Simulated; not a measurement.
# SnSb (R-3m): phonon-mediated transition temperature, part 2 of 2

Each step names its level of theory.

So far, log mean phonon energy ħω_log (meV): step 2 (coupling and resistivity: the database cell, unrelaxed, PBEsol) 9.75; step 3 (electron–phonon run: PseudoDojo files, PBEsol PseudoDojo norm-conserving) 10.2.

In doubt: the program doubts the meshes or the phonons of the coupling sums, which bears on λ, Tc and transport values.

**4. Resistivity: finite displacements**

Finite displacements in a supercell are the other road to force constants and couplings; here with the base functional.

This step: DFT PBEsol, scalar-relativistic, plane waves, PAW; PAW set soft_1.

Input file input.yaml:

```yaml
crystal:
  lattice:
    - [2.1516887716, 1.2422780915, 3.514813429]
    - [-2.1516887716, 1.2422780915, 3.514813429]
    - [0.0, -2.484556183, 3.514813429]
  atoms:
    - { symbol: Sn, position: [0.0, 0.0, 0.0] }
    - { symbol: Sb, position: [0.5, 0.5, 0.5] }
kpoints:
  mp_grid: { grid: [15, 15, 15] }
hamiltonian:
  xc: pbesol
  pseudopotentials: { kind: paw, paw: { folder: soft_1 }, xc_functional: pbe }
scf:
  occupations: { method: methfessel_paxton, width: 0.2 }
output:
  eigenvalues: true
phonons:
  method: fd
  supercell: [3, 3, 3]
  temperatures: { t_max: 1000, t_step: 50 }
  qpath:
    path:
      - [[0.0, 0.0, 0.0], [0.5, 0.5, 0.5]]
      - [[0.5, 0.0, 0.0], [0.0, 0.0, 0.0]]
    npoints: 6
  electrical_resistivity:
    mesh: [24, 24, 24]
    temperatures: [20.0, 50.0, 80.0, 100.0, 150.0, 200.0, 273.0, 300.0, 400.0, 500.0, 600.0, 800.0]
  superconductivity: { mesh: [24, 24, 24], eliashberg_equations: false }
```

On the command line:

```console
dft run input.yaml --threads 16 --pin off --max-ram 92160MiB --backend cuda --events-out ev --progress --plain --runs-dir out --max-vram 78GiB
```

Numbers of over 12 decimals in the logs are rounded to 6 here.

The log of the run:

```text
[...]
concurrent solve slots: 10 of 16 are kept, ahead of what memory takes: no pass of the eigensolver takes more rounds on 10
[...]
Crystal: 54 atoms, lattice volume = 1522.003 Å³
Basis set: ecut = 420 eV, 29699 PW (Γ), exchange–correlation on 180×180×180 points (8 copies of the dense FFT grid, shifted against one another)
Bands: 513, of which v1, the nominal top of the filled ones, is band 392 counted from 1 (391 counted from 0)
Symmetry: 324 space group operations
k-points: 19 of 125
[...]
SCF iter   1: F=—  HF=-333667.722311 eV  |F-HF|=—  |Δ(HF+E_count)|=         —  Δρ=5.62e-8  dr2=3.60e-11  ethr=1.00e-12  ⟨swp⟩=3.0  Hψ=24067  notcnv=0  defer=399
[...]
SCF iter   2: F=-333667.722311 eV  HF=-333667.722311 eV  |F-HF|=1.75e-10  |Δ(HF+E_count)|=  5.82e-11  S|Δr|=    0.00e0  Δρ=3.48e-8  dr2=1.42e-11  ethr=1.00e-12  ⟨swp⟩=14.7  Hψ=43663  notcnv=0
SCF 1 converged in 2 iterations: F = -333667.722311 eV  dr2 = 1.42e-11
[...]
Symmetry: 2 space group operations
k-points: 39 of 125 (time reversal used)
[...]
iter 1 solved again at ethr=3.03e-9 eV; its pass at ethr=3.10e-3 eV (dr2=2.37e-5 eV) is discarded
[...]
SCF iter   8: F=-333667.722299 eV  HF=-333667.722299 eV  |F-HF|=0.00e0  |Δ(HF+E_count)|=    0.00e0  S|Δr|=    0.00e0  Δρ=7.72e-9  dr2=1.40e-12  ethr=1.00e-12  ⟨swp⟩=6.0  Hψ=77508  notcnv=0
SCF 2 converged in 8 iterations: F = -333667.722299 eV  dr2 = 1.40e-12
[...]
SCF iter   7: F=-333667.722298 eV  HF=-333667.722298 eV  |F-HF|=0.00e0  |Δ(HF+E_count)|=    0.00e0  S|Δr|=    0.00e0  Δρ=1.44e-8  dr2=4.16e-12  ethr=1.00e-12  ⟨swp⟩=5.1  Hψ=81853  notcnv=0
SCF 3 converged in 7 iterations: F = -333667.722298 eV  dr2 = 4.16e-12
[...]
Crystal: 2 atoms, lattice volume = 56.370 Å³
[...]
SCF 4 converged in 10 iterations: F = -12358.063789 eV  dr2 = 5.27e-13
[...]
SCF converged after 2 iterations
[...]
vibrations of 27 cells: unjudged by the run; compare a larger repeat
[...]
--- Superconductivity: potentials and phonons of a 3×3×3 supercell ---
[...]
mesh         λ    ħω_log (meV)  μ* declared at (meV)
       24×24×24    0.6253          10.109               11.470
       12×12×12    0.7069          10.031               11.411
          6×6×6    0.6871          10.138               11.493
  λ by the species' shares of the modes' patterns: Sn 0.3090, Sb 0.3163
[...]
0.08      3.654         3.775             -             -             -             -              -
      0.10      3.029         3.121             -             -             -             -              -
      0.12      2.455         2.523             -             -             -             -              -
      0.13      2.188         2.246             -             -             -             -              -
      0.14      1.936         1.986             -             -             -             -              -
      0.16      1.478         1.513             -             -             -             -              -
      0.20      0.757         0.773             -             -             -             -              -
[...]
vibrations of 27 cells: unjudged by the run; compare a larger repeat
[...]
```

It took 3.6 min on 1 × NVIDIA GB200 with 16 threads of Arm Neoverse V2, shared host; peak memory 7.5 GiB.

This step gave:

```yaml
volume_per_atom: 28.19 Å³/atom
zero_point_energy: 0.03291 eV/cell
resistivity_at_300_k: 9.531 μΩ cm, mean of the axes
coupling_constant_lambda: 0.6253
density_of_states_at_the_fermi_level: 0.4627 states/eV a spin and cell
log_mean_phonon_energy_omega_log: 10.11 meV
transport_coupling_constant_lambda_tr: 0.6566, 0.6566, 0.6568 (xx, yy, zz)
drude_plasma_energy: 8.886, 8.886, 8.892 eV (xx, yy, zz)
resistivity_times_mean_free_path: 9.029, 9.029, 9.009 × 10⁻¹⁶ Ω m² (xx, yy, zz)
second_moment_phonon_energy_omega: 11.47 meV
coupling_lambda_by_branch: 0.0799, 0.0883, 0.0956, 0.148, 0.122, 0.0912 (branches by rank of frequency)
```

Transition temperatures:

| μ* | McMillan Tc (K) | Allen–Dynes Tc (K) |
| --- | --- | --- |
| 0.08 | 3.65 | 3.78 |
| 0.1 | 3.03 | 3.12 |
| 0.12 | 2.45 | 2.52 |
| 0.13 | 2.19 | 2.25 |
| 0.14 | 1.94 | 1.99 |
| 0.16 | 1.48 | 1.51 |
| 0.2 | 0.757 | 0.773 |

The Eliashberg function α²F has structure finer than the step of the table below, so its rows give means over 0.5 meV, whole bins alone (the curve runs from 0.063 to 16.1 meV). Peaks (meV: height): α²F 14.71: 1.61; α²F tr 14.71: 1.92.

The Eliashberg function α²F by phonon energy; means over each step:

| phonon energy (meV) | α²F | α²F tr |
| --- | --- | --- |
| 0.5 | 2.4e-5 | 0 |
| 1.0 | 4.6e-4 | 1.2e-4 |
| 1.5 | 0.00150 | 5.6e-4 |
| 2.0 | 0.00319 | 0.00152 |
| 2.5 | 0.00536 | 0.00311 |
| 3.0 | 0.0184 | 0.0172 |
| 3.5 | 0.0410 | 0.0383 |
| 4.0 | 0.0514 | 0.0450 |
| 4.5 | 0.0697 | 0.0603 |
| 5.0 | 0.102 | 0.0934 |
| 5.5 | 0.0896 | 0.0801 |
| 6.0 | 0.0831 | 0.0730 |
| 6.5 | 0.0839 | 0.0722 |
| 7.0 | 0.0860 | 0.0727 |
| 7.5 | 0.0875 | 0.0734 |
| 8.0 | 0.0886 | 0.0741 |
| 8.5 | 0.0884 | 0.0745 |
| 9.0 | 0.0878 | 0.0750 |
| 9.5 | 0.101 | 0.0876 |
| 10.0 | 0.232 | 0.218 |
| 10.5 | 0.287 | 0.294 |
| 11.0 | 0.315 | 0.346 |
| 11.5 | 0.362 | 0.414 |
| 12.0 | 0.462 | 0.556 |
| 12.5 | 0.541 | 0.643 |
| 13.0 | 0.561 | 0.653 |
| 13.5 | 0.715 | 0.811 |
| 14.0 | 0.700 | 0.750 |
| 14.5 | 0.933 | 1.06 |
| 15.0 | 0.497 | 0.592 |
| 15.5 | 0.109 | 0.119 |

The Eliashberg function α²F has structure finer than the step of the table below, so its rows give means over 0.5 meV, whole bins alone (the curve runs from 0.063 to 16.1 meV). Peaks (meV: height): α²F 14.71: 1.61; Sn 14.71: 0.706; Sb 14.71: 0.900.

Eliashberg function α²F against phonon energy; means over each step:

| phonon energy (meV) | α²F | Sn | Sb |
| --- | --- | --- | --- |
| 0.5 | 2.4e-5 | 5.6e-6 | 5.6e-6 |
| 1.0 | 4.6e-4 | 2.3e-4 | 2.3e-4 |
| 1.5 | 0.00150 | 7.4e-4 | 7.6e-4 |
| 2.0 | 0.00319 | 0.00155 | 0.00165 |
| 2.5 | 0.00536 | 0.00262 | 0.00274 |
| 3.0 | 0.0184 | 0.00976 | 0.00866 |
| 3.5 | 0.0410 | 0.0223 | 0.0187 |
| 4.0 | 0.0514 | 0.0282 | 0.0233 |
| 4.5 | 0.0697 | 0.0391 | 0.0307 |
| 5.0 | 0.102 | 0.0586 | 0.0435 |
| 5.5 | 0.0896 | 0.0505 | 0.0391 |
| 6.0 | 0.0831 | 0.0462 | 0.0370 |
| 6.5 | 0.0839 | 0.0462 | 0.0376 |
| 7.0 | 0.0860 | 0.0472 | 0.0387 |
| 7.5 | 0.0875 | 0.0480 | 0.0396 |
| 8.0 | 0.0886 | 0.0484 | 0.0402 |
| 8.5 | 0.0884 | 0.0481 | 0.0403 |
| 9.0 | 0.0878 | 0.0475 | 0.0403 |
| 9.5 | 0.101 | 0.0544 | 0.0465 |
| 10.0 | 0.232 | 0.123 | 0.109 |
| 10.5 | 0.287 | 0.148 | 0.140 |
| 11.0 | 0.315 | 0.157 | 0.158 |
| 11.5 | 0.362 | 0.175 | 0.187 |
| 12.0 | 0.462 | 0.212 | 0.251 |
| 12.5 | 0.541 | 0.228 | 0.313 |
| 13.0 | 0.561 | 0.256 | 0.305 |
| 13.5 | 0.715 | 0.333 | 0.382 |
| 14.0 | 0.700 | 0.320 | 0.380 |
| 14.5 | 0.933 | 0.436 | 0.497 |
| 15.0 | 0.497 | 0.241 | 0.256 |
| 15.5 | 0.109 | 0.0589 | 0.0496 |

**5. Results**

```yaml
meshes: supercell 3×3×3, k 15×15×15, scattering 24×24×24
coupling_constant_lambda: 0.625
log_mean_phonon_energy_omega_log: 10.1 meV
allen_dynes_tc_at_mu_star_0p1: 3.12 K
allen_dynes_tc_at_mu_star_0p13: 2.25 K
```

In words: In the last run (PBEsol, finite displacements, supercell 3×3×3, k 15×15×15, scattering 24×24×24), with λ = 0.63 and ħω_log = 10.1 meV, Tc at μ* = 0.13 is 2.2 K by McMillan's formula and 2.2 K by Allen and Dynes's. Raising μ* from 0.10 to 0.16 lowers the Allen–Dynes value from 3.1 to 1.5 K. By the run's own test λ is not converged in the fine mesh: it moves by 13 % between the two finest. The run's transport test calls it not converged in the mesh; ρ(300 K) moves by 20 % in the component that moves most. In 3 of the runs shown, the last among them, the interpolated phonons dip below zero somewhere, which the program warns of. Over the runs, λ takes the values 0.674, 0.617 and 0.625, in the order shown. μ* is a typed number, phonons are harmonic, and spin fluctuations are left out; at μ* = 0.13 McMillan's formula turns 1 % in λ into about 3.4 % in Tc.

[Logs are printed without paths, hosts, clocks, repeated set-up lines and the standing remarks that a program may print on its own settings, such as how far it seeks lower states.]

[Hosts, paths, dates, database ids (printed as entryN), source tags and the programs' standing remarks are cut or masked in the printed files.]
